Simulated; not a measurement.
# V_Ce (−2) in a 81-atom cell of CeO2 (Fm-3m), part 3 of 3

Aim: the structure, spin and electronic states of V_Ce in CeO2 (Fm-3m) with charge −2. The model is a cell of 81 host atoms with 1 Ce taken out.

Plane-wave PAW DFT, PBEsol+U (5 eV); relaxation and single points of a defect supercell at fixed charge in a uniform background.

So far. Step 3 (Single point on the relaxed structure): Under PBEsol+U (5 eV) at one point at (¼, ¼, ¼), the highest filled state is spin down, spread over 20 of 80 atoms, and the lowest empty one, 0.09 eV above it, is spin down, spread over 15 of 80 atoms.

In doubt: a part-filled 4f shell, where there is one, can sit in one of many states (step 3), so energies may not be the lowest and differences between runs may mislead; derivatives with an open 4f shell can jump between states (step 3), which bears on forces and vibrations.

**3. Single point on the relaxed structure (continued)**

Level of this step: plane-wave PAW DFT, PBEsol+U; single point of a supercell at fixed charge in a uniform background; PAW set soft_1.

Electrostatic potential energy in the ac plane at fractional y = 0.333, through the centre, with atoms of Ce within 0.45 Å of it. With pseudopotentials it is smooth inside the atoms' cores, unlike the true potential.

Ten even steps from '0' (-32 eV) to '9' (19 eV), each cell a mean:
```
00158998520002689874100147898630
21257888863113588887521247888874
76678888887656789999876668888888
98888998899888899999998888998899
89888988888888999999999988988888
68888886444688999999999998887544
14789985200247899999999999986310
00378986300014799999999999997300
00158998520002689999999999998620
21257888864223689999999999999864
66678888888766788899999999999888
88888998899888899989999999999889
89989988888898899887889999998878
67888886445688888864457888987544
13689885200247898741012588986310
00378986200014799852000258987300
00158998520002689874100037898630
22357888863223688888532246898874
76678888887666788888876667888888
98889998899888899988998888999899
89889988888898899888889988988888
67888887545688888764457888887544
13688985210257898741013688986310
00378986200014799841000268987300
```
Columns run along a (11.5 Å; values clipped at the 3rd and 97th percentile), rows up along c (11.5 Å). Atoms in or near the plane, at fractional coordinates: Ce at (0.00, 0.00), Ce at (0.00, 0.34), Ce at (0.00, 0.66), Ce at (0.34, 0.00), Ce at (0.33, 0.33), Ce at (0.33, 0.67), Ce at (0.67, 0.00), Ce at (0.67, 0.33).

Valence density in the ac plane at fractional y = 0.333, through the centre, with atoms of Ce within 0.45 Å of it. It is the smooth field of the valence electrons, not physical close to the nuclei.

Ten even steps from '_' (0.0 e/Å³) to '@' (2.2 e/Å³), each cell a mean:
```
@@@@##--........::##@@@@@@**::........==%%@@@@@@==..__....::++@@
**##**--....::::..::++##%%++::..::::::..--**%%##==....::::..::==
..::::......::--::....::::::..__..::::......::::......::----....
__......____........__........______..________......__....::..__
__..::::::..__............::..________________..::::..____......
::....----......--==--::..::::..________________..::::....::==--
##==..........::**@@@@##==....____________________......::++%%@@
%%@@++..______..++@@%%@@%%==..__________________________..==@@@@
@@@@##--..__....::**@@@@@@**::____________________________::**@@
##%%**--....::::..::==####++::........________________......::==
..::::......::--::......::::......::::..______________..::::....
__......____..::::..____......__....::..________________..::....
__....::....__......____..::::..____......____......______......
::....::::......--==--....::--::....::--==--....::::......--====
%%==::........::**@@@@##--..........--##@@@@**--........::++@@@@
%%@@++..______::**@@%%@@%%--..____..::##@@%%@@##::....__..==@@@@
@@@@##--........--##@@@@@@**::........--%%@@@@@@++..__....::++@@
**##++::....::::..::++####++::....::....::++##**==......::....--
..::::..__..::--::....::::::......----::....::::......::--::....
__......____..::::..____......____..::....____......__....::..__
__..::::::..__......____..::::..____......____..::::..____......
::..::----......--==--....::::::....::--==::....::--::....::==--
%%==::........::**@@@@##--..........==%%@@%%++::........::++%%@@
%%@@++..______::**@@%%@@%%--..____..--%%@@%%@@**::______..==@@@@
```
Columns run along a (11.5 Å), rows up along c (11.5 Å). Atoms in or near the plane, at fractional coordinates: Ce at (0.00, 0.00), Ce at (0.00, 0.34), Ce at (0.00, 0.66), Ce at (0.34, 0.00), Ce at (0.33, 0.33), Ce at (0.33, 0.67), Ce at (0.67, 0.00), Ce at (0.67, 0.33).

From the caveats of place-levels on the PBEsol+U (5 eV) run of this state at one point at (¼, ¼, ¼), each cut to its opening words:

- charge −2 (2 μB): how wide its charge is, is not read beside other atoms or cores, and a band state would take no correction
- charge −2 (2 μB): its displacements don't fall off away from the defect: farther atoms stand 0.014 Å off the host's places

**4. Summary of results**

| Quantity | Value |
| --- | --- |
| charge | −2 |
| total moment | 2.00 μB, locked in the input |
| energy gained in the first finished relaxation of this state as set up | 2.47 eV, from the randomly displaced start |
| largest displacement from the ideal sites | 0.19 Å |
| atoms nearest to the centre | O 2.44, O 2.45, O 2.53, O 2.53, O 2.53, O 2.53, O 2.53, O 2.53 Å |
| correction by place-levels, image charge and alignment (PBEsol+U (5 eV)) | 1.29 eV |
| highest filled state at the first k-point | spin down, spread over 20 of 80 atoms |
| lowest empty state at the first k-point | 0.09 eV above it, spin down, spread over 15 of 80 atoms |
| largest moment in an atom's sphere | 0.33 μB on O70, 2.4 Å from the centre; 1 other comes within a tenth of that |
| largest contact hyperfine coupling | -9.4 MHz (17O, O70) |

In words: At charge −2 the cell relaxes by 2.47 eV from its start (a figure that depends in part on that start) in its first finished relaxation; after the last one (PBEsol+U (5 eV)) atoms stand up to 0.19 Å from the ideal sites; at the first k-point the highest filled state is spread over 20 of 80 atoms and the lowest empty one lies 0.09 eV above it. place-levels (PBEsol+U (5 eV)) holds charge −2 at 2 μB (lowest) and 0 μB (0.18 eV over the lowest), and puts (−1/−2) at 0.18 eV (no change of the lowest state) and (−2/−3) at 0.34 eV above the valence top, with a gap of 2.29 eV. The energy fell by 2.467 eV from the randomly displaced start; against the sites as typed, O62 ends farthest off, by 0.19 Å, once the mean shift is taken out. Keep in mind: one k-point off the zone centre stands for the whole zone; gap and trapping depend on the U chosen (Ce f 5.0 eV); spin–orbit coupling, which can matter with heavy atoms, is left out.

Wall times in the study that this comes from, which may hold more runs than are used here:

| run | level | formula | atoms | charge | k-mesh | cutoff | hardware | runs | wall time |
| --- | --- | --- | --- | --- | --- | --- | --- | --- | --- |
| cell relaxation | PBEsol+U | CeO2 | 3 | 0 | 9×9×9 | 420 eV | 4 threads of Arm Neoverse V2, shared host | 1 | 3.3 s |
| DFPT phonons | PBEsol+U | CeO2 | 3 | 0 | 8×8×8 | 420 eV | 4 threads of Arm Neoverse V2, shared host | 1 | 21 s |
| relaxation of atoms | PBEsol+U | CeO2; Ce13O27 | 80 to 81 | -4 to 0 | 1×1×1 | 420 eV | 4 threads of Arm Neoverse V2, shared host | 5 | 46 s to 5.4 min each |
| SCF | PBEsol+U | CeO2 | 3 to 81 | 0 | 1×1×1 to 9×9×9 | 420 eV | 4 threads of Arm Neoverse V2, shared host | 3 | 1 to 85 s each |
| relaxation of atoms | PBEsol+U, spin-polarised | Ce13O27 | 80 | -3 to 0 | 1×1×1 | 420 eV | 4 threads of Arm Neoverse V2, shared host | 5 | 4.1 to 16 min each |
| write-host-input (post-processing) | – | CeO2 | 3 | 0 | – | – | 4 threads of Arm Neoverse V2, shared host | 2 | 0.51 to 0.54 s each |
| SCF, from a saved state | PBEsol+U | Ce13O27 | 80 | -4 to 0 | 1×1×1 | 420 eV | 4 threads of Arm Neoverse V2, shared host | 3 | 2.1 to 2.7 min each |
| SCF and fields at the nuclei, from a saved state | PBEsol+U, spin-polarised | Ce13O27 | 80 | -3 to 0 | 1×1×1 | 420 eV | 4 threads of Arm Neoverse V2, shared host | 5 | 4.3 to 5.3 min each |
| SCF and bands | PBEsol+U | CeO2 | 3 | 0 | 9×9×9 | 420 eV | 4 threads of Arm Neoverse V2, shared host | 1 | 1.3 s |
| place-levels (post-processing) | PBEsol+U | Ce13O27 | 80 | 0 | – | – | 4 threads of Arm Neoverse V2, shared host | 1 | 0.63 s |
| place-levels (post-processing) (altered settings) | PBEsol+U | Ce13O27 | 80 | 0 | – | – | 4 threads of Arm Neoverse V2, shared host | 1 | 0.63 s |
| SCF (altered settings) | PBEsol+U, spin-polarised | Ce13O27 | 80 | -3 | 1×1×1 | 420 eV | 4 threads of Arm Neoverse V2, shared host | 1 | 100 s |
| cell relaxation | PBEsol, spin-polarised | Ce | 1 | 0 | 13×13×13 | 420 eV | 2 threads of Arm Neoverse V2, overloaded host | 1 | 36 s |
| relaxation of atoms | PBEsol, spin-polarised | O | 2 | 0 | 1×1×1 | 420 eV | 2 threads of Arm Neoverse V2, shared host | 1 | 40 s |

Each time is that of one step. Some steps read the files of earlier runs, which need not all be listed here.

[Logs are printed without paths, hosts, clocks, repeated set-up lines and the standing remarks that a program may print on its own settings, such as how far it seeks lower states.]

[Hosts, paths, dates, database ids (printed as entryN), source tags and the programs' standing remarks are cut or masked in the printed files.]

[A defect's name tells the site on which it was built; relaxed atoms can leave that site.]

[For some hosts the program warned that the k-mesh of the response run may be too coarse for force constants and the static dielectric constant; such warnings are not shown here.]
